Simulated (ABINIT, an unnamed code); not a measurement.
## YbP (Fm-3m): phonons and their coupling to the electrons

Wanted: the coupling constant λ of YbP (Fm-3m) at ambient pressure.

Calculated with ABINIT 10.8.3; DFT PBE, scalar-relativistic, plane waves, PseudoDojo norm-conserving, 4f in core pseudopotentials.

This is a report of a sequence of runs, with most program output left out.

**1. The structure**

Symmetry: Fm-3m, No. 225, cubic system. Conventional cell: a = 5.551 Å, b = 5.551 Å, c = 5.551 Å, α = 90.00°, β = 90.00°, γ = 90.00°. Nearest to Yb lie 6 P at 2.78 Å. P has 6 Yb at 2.78 Å nearest. Farther neighbours are not listed.

Structure file:

```cif
data_structure
_symmetry_space_group_name_H-M 'P 1'
_symmetry_Int_Tables_number 1
_cell_length_a 3.9255
_cell_length_b 3.9255
_cell_length_c 3.9255
_cell_angle_alpha 60.000
_cell_angle_beta 60.000
_cell_angle_gamma 60.000
_cell_volume 42.77
loop_
_atom_site_label
_atom_site_type_symbol
_atom_site_fract_x
_atom_site_fract_y
_atom_site_fract_z
_atom_site_occupancy
Yb1 Yb 0.50000 0.50000 0.50000 1
P2 P 0.00000 0.00000 0.00000 1
```

**2. A first look**

A first run with smearing and empty bands tells whether the crystal has a gap, which decides between fixed occupations and smearing later on.

probe.abi

```
# ground state
tolvrs 1.0d-08
prtden 1
prtwf 1

# basis, mesh and filling
ecut 19.0
ngkpt 6 6 6
nshiftk 1
shiftk 0.0 0.0 0.0
istwfk *1
occopt 7
tsmear 0.005
nband 14
nstep 100
diemac 9.0
prtebands 0
prtgsr 0

# cell and atoms
acell 7.41812613 7.41812613 7.41812613
rprim 
    0.0 0.7071067812 0.7071067812
    0.7071067812 0.0 0.7071067812
    0.7071067812 0.7071067812 0.0
ntypat 2
znucl 70 15
natom 2
typat 1 2
xred 
    0.5 0.5 0.5
    0.0 0.0 0.0
pp_dirpath "./pseudo"
pseudos "Yb.upf, P.upf"
```

Run with:

```
> OMP_NUM_THREADS=1 mpirun -n 8 abinit probe.abi > probe.log
```

It took 2.9 s on 8 MPI ranks of Arm Neoverse V2, shared host.

This step gave:

| Property | Result |
| --- | --- |
| volume per atom | 21.39 Å³ |
| pressure | -3.440 GPa |
| gap on the k-mesh | 0 eV |

No gap opens on this mesh, so smearing is kept; the printed pressure holds the stress of the finite basis too.

**3. Relaxing the cell and atoms**

The harmonic expansion needs vanishing forces, and a free crystal bears no stress, so cell and atoms are brought to rest. Stress is more sensitive to the basis than forces are: the last 3 Ha under the cutoff are smoothed with ecutsm, and the cutoff is raised above that of the later runs.

relax.abi

```
# relaxation
ionmov 2
optcell 2
dilatmx 1.08
ntime 40
tolmxf 1.0d-05
tolvrs 1.0d-14
prtwf 0
prtden 0
chksymtnons 0

# basis, mesh and filling
ecut 25.0
ecutsm 3.0
ngkpt 8 8 8
nshiftk 1
shiftk 0.0 0.0 0.0
istwfk *1
occopt 7
tsmear 0.01
nband 14
nstep 100
diemac 1000000.0
prtebands 0
prtgsr 0

# cell and atoms
acell 7.41812613 7.41812613 7.41812613
rprim 
    0.0 0.7071067812 0.7071067812
    0.7071067812 0.0 0.7071067812
    0.7071067812 0.7071067812 0.0
ntypat 2
znucl 70 15
natom 2
typat 1 2
xred 
    0.5 0.5 0.5
    0.0 0.0 0.0
pp_dirpath "./pseudo"
pseudos "Yb.upf, P.upf"
```

Run with:

```
> OMP_NUM_THREADS=1 mpirun -n 8 abinit relax.abi > relax.log
```

Run time: 14 s. Hardware: 8 MPI ranks; 1.9 min of CPU time.

Little changed from the start: no atom moved by 0.005 Å and no cell edge by 0.1 %.

Read from the output:

* volume per atom: 21.38 Å³
* pressure: 8.05e-7 GPa

The volume changes by -0.0 % in this run and stands -0.0 % from the first cell.

**4. Ground state**

First-order wavefunctions inherit every error of the ground state, hence the very tight tolvrs. Smearing stays on, as the first look found no gap above 0.3 eV.

gs.abi

```
# ground state
tolvrs 1.0d-16
prtden 1
prtwf 1

# basis, mesh and filling
ecut 19.0
ngkpt 8 8 8
nshiftk 1
shiftk 0.0 0.0 0.0
istwfk *1
occopt 7
tsmear 0.01
nband 14
nstep 100
diemac 1000000.0
prtebands 0
prtgsr 0

# cell and atoms
acell 7.417777994 7.417777994 7.417777994
rprim 
    0.0 0.7071067812 0.7071067812
    0.7071067812 0.0 0.7071067812
    0.7071067812 0.7071067812 0.0
ntypat 2
znucl 70 15
natom 2
typat 1 2
xred 
    0.5 0.5 0.5
    0.0 0.0 0.0
pp_dirpath "./pseudo"
pseudos "Yb.upf, P.upf"
```

Run with:

```
> OMP_NUM_THREADS=1 mpirun -n 8 abinit gs.abi > gs.log
```

Wall time 4.5 s (8 MPI ranks).

Numbers from this step:

| Quantity | Value |
| --- | --- |
| pressure | -3.579 GPa |

The cell stands at -3.6 GPa: the relaxation ran with a smoothed and higher cutoff, and the difference is a stress of the finite basis. A stress of this size shows a cutoff too low for these files.

**5. Zone-centre response**

At q = 0 one unit cell holds all displacements. The response is solved for single atoms along the cell's directions, and symmetry skips those that follow from others. The crystal is treated as a metal, which screens a static field, so no field response is asked.

dfpt_gamma.abi

```

# common to the responses
getwfk_filepath "gso_WFK"
kptopt 2
nqpt 1
qpt 0.0 0.0 0.0
asr 0
chneut 0

# displacements
rfphon 1
rfatpol 1 2
rfdir 1 1 1
tolvrs 1.0d-10
prtwf 0
prtpot 1

# basis, mesh and filling
ecut 19.0
ngkpt 8 8 8
nshiftk 1
shiftk 0.0 0.0 0.0
istwfk *1
occopt 7
tsmear 0.01
nband 14
nstep 100
diemac 1000000.0
prtebands 0
prtgsr 0

# cell and atoms
acell 7.417777994 7.417777994 7.417777994
rprim 
    0.0 0.7071067812 0.7071067812
    0.7071067812 0.0 0.7071067812
    0.7071067812 0.7071067812 0.0
ntypat 2
znucl 70 15
natom 2
typat 1 2
xred 
    0.5 0.5 0.5
    0.0 0.0 0.0
pp_dirpath "./pseudo"
pseudos "Yb.upf, P.upf"
```

Run with:

```
> OMP_NUM_THREADS=1 mpirun -n 8 abinit dfpt_gamma.abi > dfpt_gamma.log
```

The job ended after 15 s (8 MPI ranks).

Read from the output:

| Item | Value |
| --- | --- |
| largest acoustic frequency at the zone centre before the sum rule | -1.13 cm⁻¹ |
| highest optical zone-centre mode (no LO-TO term) | 236 cm⁻¹ |
| lowest optical zone-centre mode | 236 cm⁻¹ |

The acoustic modes at Γ come out as far as 1.1 cm⁻¹ from zero, where they should vanish, a small numerical error.

**6. Phonons on a q mesh**

Linear response treats each wavevector of the 4×4×4 mesh in the unit cell; the first-order potentials are kept for the electron-phonon matrix elements.

dfpt_q.abi

```
ndtset 7

# wavevectors
qpt1 0.25 0.0 0.0
qpt2 0.5 0.0 0.0
qpt3 0.25 0.25 0.0
qpt4 0.5 0.25 0.0
qpt5 -0.25 0.25 0.0
qpt6 0.5 0.5 0.0
qpt7 -0.25 0.5 0.25

# displacements
getwfk_filepath "gso_WFK"
getwfq_filepath "gso_WFK"
kptopt 3
nqpt 1
rfphon 1
rfatpol 1 2
rfdir 1 1 1
tolvrs 1.0d-10
prtwf 0
prtpot 1

# basis, mesh and filling
ecut 19.0
ngkpt 8 8 8
nshiftk 1
shiftk 0.0 0.0 0.0
istwfk *1
occopt 7
tsmear 0.01
nband 14
nstep 100
diemac 1000000.0
prtebands 0
prtgsr 0

# cell and atoms
acell 7.417777994 7.417777994 7.417777994
rprim 
    0.0 0.7071067812 0.7071067812
    0.7071067812 0.0 0.7071067812
    0.7071067812 0.7071067812 0.0
ntypat 2
znucl 70 15
natom 2
typat 1 2
xred 
    0.5 0.5 0.5
    0.0 0.0 0.0
pp_dirpath "./pseudo"
pseudos "Yb.upf, P.upf"
```

Run with:

```
> OMP_NUM_THREADS=1 mpirun -n 8 abinit dfpt_q.abi > dfpt_q.log
```

Wall time 13 min (8 MPI ranks); 1.8 h of CPU time.

This step gave:

| Quantity | Value |
| --- | --- |
| lowest mode on the q mesh (acoustic ones at the zone centre apart) | 61.21 cm⁻¹ |

Frequencies (cm⁻¹) before the sum rule at the irreducible wavevectors but Γ, which is solved apart; negative means imaginary. Frequencies by wavevector:

| q (fractions) | star | mode 1 | mode 2 | mode 3 | mode 4 | mode 5 | mode 6 |
| --- | --- | --- | --- | --- | --- | --- | --- |
| 0.25 0 0 | 8 | 70.03 | 70.03 | 105.3 | 247.2 | 247.2 | 304.5 |
| 0.5 0 0 | 4 | 96.2 | 96.2 | 155.5 | 256.9 | 256.9 | 317.2 |
| 0.25 0.25 0 | 6 | 61.21 | 61.21 | 111.8 | 248.3 | 248.3 | 294 |
| 0.5 0.25 0 | 24 | 91.22 | 99 | 124.8 | 254.8 | 272.2 | 299.4 |
| -0.25 0.25 0 | 12 | 81.92 | 95.53 | 135 | 259.8 | 268.3 | 305.2 |
| 0.5 0.5 0 | 3 | 83.36 | 83.36 | 104.1 | 246.9 | 246.9 | 288 |
| -0.25 0.5 0.25 | 6 | 95.55 | 95.55 | 119.4 | 276.7 | 276.7 | 285.1 |

**7. Interpolated phonon bands**

anaddb transforms the dynamical matrices to force constants and back along the path; points of the mesh come back as solved, but for the sum rule and, in polar crystals, the LO-TO term at Γ; the rest is interpolation.

anaddb.abi

```
ddb_filepath "all_DDB"
output_file "anaddb.abo"
outdata_prefix "anaddb"
ifcflag 1
ngqpt 4 4 4
nqshft 1
q1shft 0.0 0.0 0.0
asr 1
chneut 0
dipdip 0
dipquad 0
quadquad 0
enunit 0
eivec 0
nph1l 62
qph1l 
    0.0 0.0 0.0 1.0
    0.05 0.0 0.05 1.0
    0.1 0.0 0.1 1.0
    0.15 0.0 0.15 1.0
    0.2 0.0 0.2 1.0
    0.25 0.0 0.25 1.0
    0.3 0.0 0.3 1.0
    0.35 0.0 0.35 1.0
    0.4 0.0 0.4 1.0
    0.45 0.0 0.45 1.0
    0.5 0.0 0.5 1.0
    0.5125 0.025 0.5125 1.0
    0.525 0.05 0.525 1.0
    0.5375 0.075 0.5375 1.0
    0.55 0.1 0.55 1.0
    0.5625 0.125 0.5625 1.0
    0.575 0.15 0.575 1.0
    0.5875 0.175 0.5875 1.0
    0.6 0.2 0.6 1.0
    0.6125 0.225 0.6125 1.0
    0.625 0.25 0.625 1.0
    0.375 0.375 0.75 1.0
    0.3375 0.3375 0.675 1.0
    0.3 0.3 0.6 1.0
    0.2625 0.2625 0.525 1.0
    0.225 0.225 0.45 1.0
    0.1875 0.1875 0.375 1.0
    0.15 0.15 0.3 1.0
    0.1125 0.1125 0.225 1.0
    0.075 0.075 0.15 1.0
    0.0375 0.0375 0.075 1.0
    0.0 0.0 0.0 1.0
    0.05 0.05 0.05 1.0
    0.1 0.1 0.1 1.0
    0.15 0.15 0.15 1.0
    0.2 0.2 0.2 1.0
    0.25 0.25 0.25 1.0
    0.3 0.3 0.3 1.0
    0.35 0.35 0.35 1.0
    0.4 0.4 0.4 1.0
    0.45 0.45 0.45 1.0
    0.5 0.5 0.5 1.0
    0.5 0.475 0.525 1.0
    0.5 0.45 0.55 1.0
    0.5 0.425 0.575 1.0
    0.5 0.4 0.6 1.0
    0.5 0.375 0.625 1.0
    0.5 0.35 0.65 1.0
    0.5 0.325 0.675 1.0
    0.5 0.3 0.7 1.0
    0.5 0.275 0.725 1.0
    0.5 0.25 0.75 1.0
    0.5 0.225 0.725 1.0
    0.5 0.2 0.7 1.0
    0.5 0.175 0.675 1.0
    0.5 0.15 0.65 1.0
    0.5 0.125 0.625 1.0
    0.5 0.1 0.6 1.0
    0.5 0.075 0.575 1.0
    0.5 0.05 0.55 1.0
    0.5 0.025 0.525 1.0
    0.5 0.0 0.5 1.0
```

mrgddb.in

```
all_DDB
merged
8
dfpt_gammao_DDB
dfpt_qo_DS1_DDB
dfpt_qo_DS2_DDB
dfpt_qo_DS3_DDB
dfpt_qo_DS4_DDB
dfpt_qo_DS5_DDB
dfpt_qo_DS6_DDB
dfpt_qo_DS7_DDB
```

Run with:

```
> mrgddb < mrgddb.in > mrgddb.log
> OMP_NUM_THREADS=1 anaddb anaddb.abi > anaddb.log
```

Wall time 0.54 s (1 thread).

This step gave:

```
lowest frequency on the path : 0 cm⁻¹
```

Anaddb. The phonon branches at the labelled points (cm⁻¹):

| point | branch 1 | branch 2 | branch 3 | branch 4 | branch 5 | branch 6 |
| --- | --- | --- | --- | --- | --- | --- |
| Γ | 0 | 0 | 0 | 236 | 236 | 236 |
| halfway | 61 | 61 | 112 | 248 | 248 | 294 |
| X | 83 | 83 | 104 | 247 | 247 | 288 |
| halfway | 88 | 94 | 103 | 250 | 262 | 286 |
| U | 96 | 99 | 116 | 256 | 282 | 289 |
| jump to K | 96 | 99 | 116 | 256 | 282 | 289 |
| halfway | 70 | 83 | 119 | 253 | 259 | 303 |
| Γ | 0 | 0 | 0 | 236 | 236 | 236 |
| halfway | 70 | 70 | 105 | 247 | 247 | 305 |
| L | 96 | 96 | 156 | 257 | 257 | 317 |
| halfway | 98 | 98 | 136 | 261 | 269 | 307 |
| W | 96 | 96 | 119 | 277 | 277 | 285 |
| halfway | 88 | 102 | 103 | 260 | 267 | 285 |
| X | 83 | 83 | 104 | 247 | 247 | 288 |

All branches are real along the path.

**8. Sums over the zone**

Sums over the zone need many more wavevectors than were solved, so the interpolation is sampled on a dense mesh.

anaddb.abi

```
ddb_filepath "all_DDB"
output_file "anaddb.abo"
outdata_prefix "anaddb"
ifcflag 1
ngqpt 4 4 4
nqshft 1
q1shft 0.0 0.0 0.0
asr 1
chneut 0
dipdip 0
dipquad 0
quadquad 0
prtdos 2
ng2qpt 14 14 14
dosdeltae 4.5563e-06
ntemper 11
temperinc 100.0
tempermin 0.0
```

Run with:

```
> OMP_NUM_THREADS=1 anaddb anaddb.abi > anaddb.log
```

Elapsed: 0.68 s, on 1 thread.

This step gave:

```
share of modes beyond 3i cm⁻¹ on the dense interpolated mesh : 0
zero-point energy per atom                                   : 34.53 meV
heat capacity at 300 K                                       : 23.06 J/(mol atoms K)
vibrational entropy at 300 K                                 : 32.34 J/(mol atoms K)
```

The phonon density of states has structure finer than the step of the table below, so its rows give means over 10 cm⁻¹, whole bins alone (the curve runs from -30 to 346 cm⁻¹). Peaks (cm⁻¹: height): 100.0: 0.122, 120.0: 0.0337, 258.0: 0.107, 304.0: 0.0410.

Tetrahedra. Table of phonon density of states by wavenumber; means over each step:

wavenumber (cm⁻¹), phonon density of states (1/cm⁻¹/cell) and a bar:
```
        0      0.000 
       10      0.000 
       20      0.000 
       30      0.001 
       40      0.003 #
       50      0.005 ##
       60      0.009 ###
       70      0.017 ######
       80      0.034 ###########
       90      0.069 #######################
      100      0.070 ########################
      110      0.014 #####
      120      0.029 ##########
      130      0.028 #########
      140      0.015 #####
      150      0.004 #
      160      0.000 
      170      0.000 
      180      0.000 
      190      0.000 
      200      0.000 
      210      0.000 
      220      0.000 
      230      0.000 
      240      0.007 ###
      250      0.050 #################
      260      0.089 ##############################
      270      0.045 ###############
      280      0.015 #####
      290      0.026 #########
      300      0.038 #############
      310      0.027 #########
      320      0.005 ##
      330      0.000
```

Harmonic thermodynamic functions per atom, summed over the density of states scaled to three modes an atom; melting is ignored. Thermodynamic functions:

| T (K) | F_vib (meV/atom) | S (J/mol-atom/K) | C_V (J/mol-atom/K) |
| --- | --- | --- | --- |
| 0 | 34.53 | 0 | 0 |
| 50 | 34.02 | 3.447 | 7.057 |
| 100 | 30.33 | 10.81 | 14.5 |
| 200 | 12.28 | 23.35 | 21.07 |
| 300 | -16.83 | 32.34 | 23.06 |
| 400 | -53.99 | 39.1 | 23.85 |
| 500 | -97.39 | 44.46 | 24.23 |
| 600 | -145.8 | 48.9 | 24.44 |
| 700 | -198.5 | 52.68 | 24.57 |
| 800 | -254.9 | 55.97 | 24.66 |
| 900 | -314.4 | 58.88 | 24.72 |
| 1000 | -376.8 | 61.48 | 24.76 |

At 300 K the heat capacity has reached 92 % of the Dulong-Petit value.

**9. Levels on a dense mesh**

The coupling is a sum over pairs of states at the Fermi level and needs a much denser mesh than the density does.

nscf.abi

```
# bands on a dense mesh
iscf -2
getden_filepath "gso_DEN"
tolwfr 1.0d-16
nbdbuf 2
prtwf 1

# basis, mesh and filling
ecut 19.0
ngkpt 16 16 16
nshiftk 1
shiftk 0.0 0.0 0.0
istwfk *1
occopt 7
tsmear 0.01
nband 14
nstep 100
diemac 1000000.0
prtebands 0
prtgsr 0

# cell and atoms
acell 7.417777994 7.417777994 7.417777994
rprim 
    0.0 0.7071067812 0.7071067812
    0.7071067812 0.0 0.7071067812
    0.7071067812 0.7071067812 0.0
ntypat 2
znucl 70 15
natom 2
typat 1 2
xred 
    0.5 0.5 0.5
    0.0 0.0 0.0
pp_dirpath "./pseudo"
pseudos "Yb.upf, P.upf"
```

Run with:

```
> OMP_NUM_THREADS=1 mpirun -n 8 abinit nscf.abi > nscf.log
```

It took 9.2 s on 8 MPI ranks; 72 s of CPU time.

**10. Coupling on the Fermi surface**

The double-delta sum over the Fermi surface is done by tetrahedra, which need no width.

eph.abi

```
# electron-phonon driver
optdriver 7
eph_task 1
getwfk_filepath "nscfo_WFK"
getddb_filepath "all_DDB"
getdvdb_filepath "all_DVDB"
ddb_ngqpt 4 4 4
eph_intmeth 2
eph_fsewin 0.15
symdynmat 0
dipdip 0
dipquad 0
quadquad 0
ph_ngqpt 12 12 12
ph_nqshift 1
ph_qshift 0.0 0.0 0.0
ph_intmeth 1
ph_smear 3.0 meV
ph_ndivsm 8
ph_nqpath 3
ph_qpath 
    0.0 0.0 0.0
    0.5 0.0 0.5
    0.625 0.25 0.625
prtphdos 0

# basis, mesh and filling
ecut 19.0
ngkpt 16 16 16
nshiftk 1
shiftk 0.0 0.0 0.0
istwfk *1
occopt 7
tsmear 0.01
nband 14
nstep 100
diemac 1000000.0
prtebands 0
prtgsr 0

# cell and atoms
acell 7.417777994 7.417777994 7.417777994
rprim 
    0.0 0.7071067812 0.7071067812
    0.7071067812 0.0 0.7071067812
    0.7071067812 0.7071067812 0.0
ntypat 2
znucl 70 15
natom 2
typat 1 2
xred 
    0.5 0.5 0.5
    0.0 0.0 0.0
pp_dirpath "./pseudo"
pseudos "Yb.upf, P.upf"
```

Run with:

```
> mrgdv merge all_DVDB dfpt_gammao_POT1 dfpt_gammao_POT4 dfpt_qo_DS1_POT1 dfpt_qo_DS1_POT2 dfpt_qo_DS1_POT4 dfpt_qo_DS1_POT5 dfpt_qo_DS2_POT1 dfpt_qo_DS2_POT2 dfpt_qo_DS2_POT4 dfpt_qo_DS2_POT5 dfpt_qo_DS3_POT1 dfpt_qo_DS3_POT4 dfpt_qo_DS4_POT1 dfpt_qo_DS4_POT2 dfpt_qo_DS4_POT3 dfpt_qo_DS4_POT4 dfpt_qo_DS4_POT5 dfpt_qo_DS4_POT6 dfpt_qo_DS5_POT1 dfpt_qo_DS5_POT3 dfpt_qo_DS5_POT4 dfpt_qo_DS5_POT6 dfpt_qo_DS6_POT1 dfpt_qo_DS6_POT4 dfpt_qo_DS7_POT1 dfpt_qo_DS7_POT2 dfpt_qo_DS7_POT4 dfpt_qo_DS7_POT5
> OMP_NUM_THREADS=1 mpirun -n 8 abinit eph.abi > eph.log
```

It took 14 s on 8 MPI ranks; 1.8 min of CPU time.

This step gave:

```yaml
electron_phonon_coupling_constant: 0.1277
density_of_states_at_the_fermi_level: 0.1701 states/eV/cell
logarithmic_mean_frequency_weighted_by_the_coupling: 323.7 K
```

Couplings of single modes at the solved wavevectors; frequencies and widths converted from Hartree. Mode couplings, the first 40 of 45 rows:

| q (fractions) | mode | frequency (cm⁻¹) | lambda | linewidth (GHz) |
| --- | --- | --- | --- | --- |
| 0 0 0 | 4 | 236 | 0.0101 | 1.12 |
| 0 0 0 | 5 | 236 | 0.0101 | 1.12 |
| 0 0 0 | 6 | 236 | 0.0101 | 1.12 |
| 0.25 0 0 | 1 | 70 | 0 | 0 |
| 0.25 0 0 | 2 | 70 | 0 | 0 |
| 0.25 0 0 | 3 | 105.3 | 0 | 0 |
| 0.25 0 0 | 4 | 247.3 | 0 | 0 |
| 0.25 0 0 | 5 | 247.3 | 0 | 0 |
| 0.25 0 0 | 6 | 304.6 | 0 | 0 |
| 0.5 0 0 | 1 | 96.2 | 0 | 0 |
| 0.5 0 0 | 2 | 96.2 | 0 | 0 |
| 0.5 0 0 | 3 | 155.5 | 0 | 0 |
| 0.5 0 0 | 4 | 256.9 | 0 | 0 |
| 0.5 0 0 | 5 | 256.9 | 0 | 0 |
| 0.5 0 0 | 6 | 317.3 | 0 | 0 |
| 0.25 0.25 0 | 1 | 61.2 | 0.008 | 0.06 |
| 0.25 0.25 0 | 2 | 61.2 | 0.0081 | 0.06 |
| 0.25 0.25 0 | 3 | 111.8 | 0.0623 | 1.55 |
| 0.25 0.25 0 | 4 | 248.3 | 0.2126 | 26.04 |
| 0.25 0.25 0 | 5 | 248.3 | 0.2184 | 26.74 |
| 0.25 0.25 0 | 6 | 294 | 0.0068 | 1.17 |
| 0.5 0.25 0 | 1 | 91.2 | 0 | 0 |
| 0.5 0.25 0 | 2 | 99 | 0 | 0 |
| 0.5 0.25 0 | 3 | 124.8 | 0 | 0 |
| 0.5 0.25 0 | 4 | 254.8 | 0 | 0 |
| 0.5 0.25 0 | 5 | 272.2 | 0 | 0 |
| 0.5 0.25 0 | 6 | 299.4 | 0 | 0 |
| -0.25 0.25 0 | 1 | 81.9 | 0 | 0 |
| -0.25 0.25 0 | 2 | 95.5 | 0 | 0 |
| -0.25 0.25 0 | 3 | 135 | 0 | 0 |
| -0.25 0.25 0 | 4 | 259.9 | 0 | 0 |
| -0.25 0.25 0 | 5 | 268.4 | 0 | 0 |
| -0.25 0.25 0 | 6 | 305.3 | 0 | 0 |
| 0.5 0.5 0 | 1 | 83.4 | 0.0488 | 0.67 |
| 0.5 0.5 0 | 2 | 83.4 | 0.0477 | 0.66 |
| 0.5 0.5 0 | 3 | 104.1 | 0.0154 | 0.33 |
| 0.5 0.5 0 | 4 | 246.9 | 0.7261 | 87.93 |
| 0.5 0.5 0 | 5 | 246.9 | 0.831 | 100.6 |
| 0.5 0.5 0 | 6 | 288 | 0.0127 | 2.09 |
| -0.25 0.5 0.25 | 1 | 95.6 | 0 | 0 |

The run also writes an interpolated α²F; it is smeared by 3 meV, which distorts soft spectra, and is not used here.

λ sums to 0.13 on the q mesh, where the acoustic modes at Γ count as zero; the strongest single coupling, 0.83, is that of mode 5 at q = (0.5 0.5 0) (the Gaussian sums give totals of 0.15 and 0.15).

**11. Electron-phonon sums**

The same sum with Gaussians of 0.14 eV shows how far λ hangs on the way of summing.

Changes to eph.abi since step 10:

```diff
@@ -7,3 +7,4 @@
 ddb_ngqpt 4 4 4
-eph_intmeth 2
+eph_intmeth 1
+eph_fsmear 0.005
 eph_fsewin 0.15
```

Run with:

```
> OMP_NUM_THREADS=1 mpirun -n 8 abinit eph.abi > eph.log
```

Elapsed: 73 s, on 8 MPI ranks; 9.7 min of CPU time.

Read from the output:

| Quantity | Value |
| --- | --- |
| electron-phonon coupling constant | 0.1492 |
| logarithmic mean frequency weighted by the coupling | 319.4 K |

Couplings of single modes at the solved wavevectors; frequencies and widths converted from Hartree. Mode couplings, the first 40 of 45 rows:

| q (fractions) | mode | frequency (cm⁻¹) | lambda | linewidth (GHz) |
| --- | --- | --- | --- | --- |
| 0 0 0 | 4 | 236 | 0.0738 | 8.17 |
| 0 0 0 | 5 | 236 | 0.0738 | 8.17 |
| 0 0 0 | 6 | 236 | 0.0738 | 8.17 |
| 0.25 0 0 | 1 | 70 | 0 | 0 |
| 0.25 0 0 | 2 | 70 | 0 | 0 |
| 0.25 0 0 | 3 | 105.3 | 3.00e-4 | 0.01 |
| 0.25 0 0 | 4 | 247.3 | 1.00e-4 | 0.01 |
| 0.25 0 0 | 5 | 247.3 | 1.00e-4 | 0.01 |
| 0.25 0 0 | 6 | 304.6 | 7.00e-4 | 0.13 |
| 0.5 0 0 | 1 | 96.2 | 0 | 0 |
| 0.5 0 0 | 2 | 96.2 | 0 | 0 |
| 0.5 0 0 | 3 | 155.5 | 0 | 0 |
| 0.5 0 0 | 4 | 256.9 | 0 | 0 |
| 0.5 0 0 | 5 | 256.9 | 0 | 0 |
| 0.5 0 0 | 6 | 317.3 | 0 | 0 |
| 0.25 0.25 0 | 1 | 61.2 | 0.0077 | 0.06 |
| 0.25 0.25 0 | 2 | 61.2 | 0.0077 | 0.06 |
| 0.25 0.25 0 | 3 | 111.8 | 0.0658 | 1.63 |
| 0.25 0.25 0 | 4 | 248.3 | 0.1428 | 17.49 |
| 0.25 0.25 0 | 5 | 248.3 | 0.1428 | 17.49 |
| 0.25 0.25 0 | 6 | 294 | 0.0333 | 5.72 |
| 0.5 0.25 0 | 1 | 91.2 | 0 | 0 |
| 0.5 0.25 0 | 2 | 99 | 0 | 0 |
| 0.5 0.25 0 | 3 | 124.8 | 0 | 0 |
| 0.5 0.25 0 | 4 | 254.8 | 1.00e-4 | 0.02 |
| 0.5 0.25 0 | 5 | 272.2 | 0 | 0 |
| 0.5 0.25 0 | 6 | 299.4 | 0 | 0 |
| -0.25 0.25 0 | 1 | 81.9 | 0 | 0 |
| -0.25 0.25 0 | 2 | 95.5 | 0 | 0 |
| -0.25 0.25 0 | 3 | 135 | 0 | 0 |
| -0.25 0.25 0 | 4 | 259.9 | 0 | 0 |
| -0.25 0.25 0 | 5 | 268.4 | 0 | 0 |
| -0.25 0.25 0 | 6 | 305.3 | 0 | 0 |
| 0.5 0.5 0 | 1 | 83.4 | 0.0648 | 0.89 |
| 0.5 0.5 0 | 2 | 83.4 | 0.0648 | 0.89 |
| 0.5 0.5 0 | 3 | 104.1 | 0.0318 | 0.68 |
| 0.5 0.5 0 | 4 | 246.9 | 1.005 | 121.7 |
| 0.5 0.5 0 | 5 | 246.9 | 1.005 | 121.7 |
| 0.5 0.5 0 | 6 | 288 | 0.0336 | 5.54 |
| -0.25 0.5 0.25 | 1 | 95.6 | 0.0118 | 0.21 |

The run also writes an interpolated α²F; it is smeared by 3 meV, which distorts soft spectra, and is not used here.

λ sums to 0.15 on the q mesh, where the acoustic modes at Γ count as zero, against 0.13 by tetrahedra; the strongest single coupling, 1.0, is that of mode 4 at q = (0.5 0.5 0).

(Part 1 of 2 ends here.)

[Host names and launcher messages were left out of these logs when they were recorded.]

[Logs are printed without paths, hosts, clocks, repeated set-up lines and the standing remarks that a program may print on its own settings, such as how far it seeks lower states.]

[Hosts, paths, dates, database ids (printed as entryN), source tags and the programs' standing remarks are cut or masked in the printed files.]
